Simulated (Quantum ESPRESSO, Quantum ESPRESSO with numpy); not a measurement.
## CaS (Oldhamite): |S| of electrons against n = N_ionised, fitted and tested on a withheld row

The database entry behind the starting cell differs from later determinations by our own check (0.1 to 0.3 % short, probably kX units), so it need not match the best structure at ambient conditions.

System: CaS (Oldhamite), 1 Ca and 1 S in the cell, space group Fm-3m. Cell as run: a = 4.021, b = 4.021, c = 4.021 Å, angles 60.0, 60.0, 60.0°, 2 atoms. From the study “CaS (Oldhamite): polar coupling, polarons and model mobilities”.

Method: DFT PBE, scalar-relativistic, plane waves, GBRV ultrasoft pseudopotentials (Quantum ESPRESSO 7.5). Settings shared by all rows: cutoff 40 Ry, fixed occupations. The continuum model cannot tell whether a carrier traps itself on a few atoms, as holes do in many halides and oxides. Two models stand side by side: the polaron model dresses the carrier and counts polar modes alone, while the relaxation-time model keeps the bare mass and adds acoustic and impurity scattering, so their mobilities need not agree. Hellwarth's formula also reads low where kT is well under the phonon energy, by about 3kT/2ħω. These are closed-form models on parabolic, isotropic bands, good for trends.

Parabolic valleys; elastic rates added, polar scattering with in-scattering (Rode's ladder).

The table, with one value held back:

| n = N_ionised (cm⁻³) | \|S\| of electrons (μV/K) |
| --- | --- |
| 1.000e15 | 1053 |
| 1.000e16 | 855 |
| 1.000e17 | ? |
| 1.000e18 | 469 |
| 1.000e19 | 283 |
| 1.000e20 | 123 |

**Question.** Fit the rows given and predict the |S| of electrons at n = N_ionised = 1.000e17 cm⁻³.

**Law.** For a non-degenerate semiconductor the Seebeck coefficient moves by (k/e) ln 10 = 198 μV/K for each decade of carriers, a straight line in log10 n. Only rows with |S| over 200 μV/K (a picked bound, near the onset of degeneracy) and past any maximum of |S| are used. In symbols, S = c0 + c1 log10 n, with |S| of electrons in μV/K.

**Fit.** Least squares on 4 rows: the means are 17 for log10 n and 665 for the value; the sums about the means are Sxx = 10 and Sxy = -1926. So c1 = Sxy/Sxx = -192.6 and c0 = 665 − c1 × 17 = 3939.2.

| n = N_ionised (cm⁻³) | log10 n | computed | fit | computed − fit |
| --- | --- | --- | --- | --- |
| 1.000e15 | 15 | 1053 | 1050.2 | 2.8 |
| 1.000e16 | 16 | 855 | 857.6 | -2.6 |
| 1.000e18 | 18 | 469 | 472.4 | -3.4 |
| 1.000e19 | 19 | 283 | 279.8 | 3.2 |

The slope is -193 μV/K a decade, 97 % of the non-degenerate 198.

**Prediction.** At n = N_ionised = 1.000e17 cm⁻³, log10 n = 17, so the law predicts 665.0 μV/K. The computed value is 659 μV/K, 6.0 below the prediction (0.9 % of it). The row lies between fitted rows, so this is an interpolation. The miss is 2 times the rms residual of the fit, 3.0.

Measured cost of this study's runs, whether or not they are used above (PBE, CaS, 2 atoms, cutoff 40 Ry), on shared hosts:

| program | run | k-mesh | dense mesh | hardware | runs | wall time |
| --- | --- | --- | --- | --- | --- | --- |
| Quantum ESPRESSO's pw.x | SCF | 6×6×6 | – | 4 MPI ranks of Intel Xeon Platinum 8488C (Sapphire Rapids) | 7 | 3 to 4.1 s each |
| Quantum ESPRESSO's pw.x | SCF | 8×8×8 | – | 4 MPI ranks of Intel Xeon Platinum 8488C (Sapphire Rapids) | 1 | 4.7 s |
| Quantum ESPRESSO's pw.x | states at fixed density | 20×20×20 | 20×20×20 | 4 MPI ranks of Intel Xeon Platinum 8488C (Sapphire Rapids) | 1 | 11 s |
| Quantum ESPRESSO's pw.x | bands at fixed density | – | – | 4 MPI ranks of Intel Xeon Platinum 8488C (Sapphire Rapids) | 8 | 1.9 to 5.9 s each |
| Quantum ESPRESSO's ph.x | phonons by linear response | 8×8×8 | – | 4 MPI ranks of Intel Xeon Platinum 8488C (Sapphire Rapids) | 1 | 37 s |
| Quantum ESPRESSO's dynmat.x | zone-centre modes, IR and Raman | 8×8×8 | – | 1 thread of Intel Xeon Platinum 8488C (Sapphire Rapids) | 2 | 0.64 to 0.67 s each |

Each time is that of one step. Some steps read the files of earlier runs, which need not all be listed here.

[Hosts, paths, dates, database ids (printed as entryN), source tags and the programs' standing remarks are cut or masked in the printed files.]
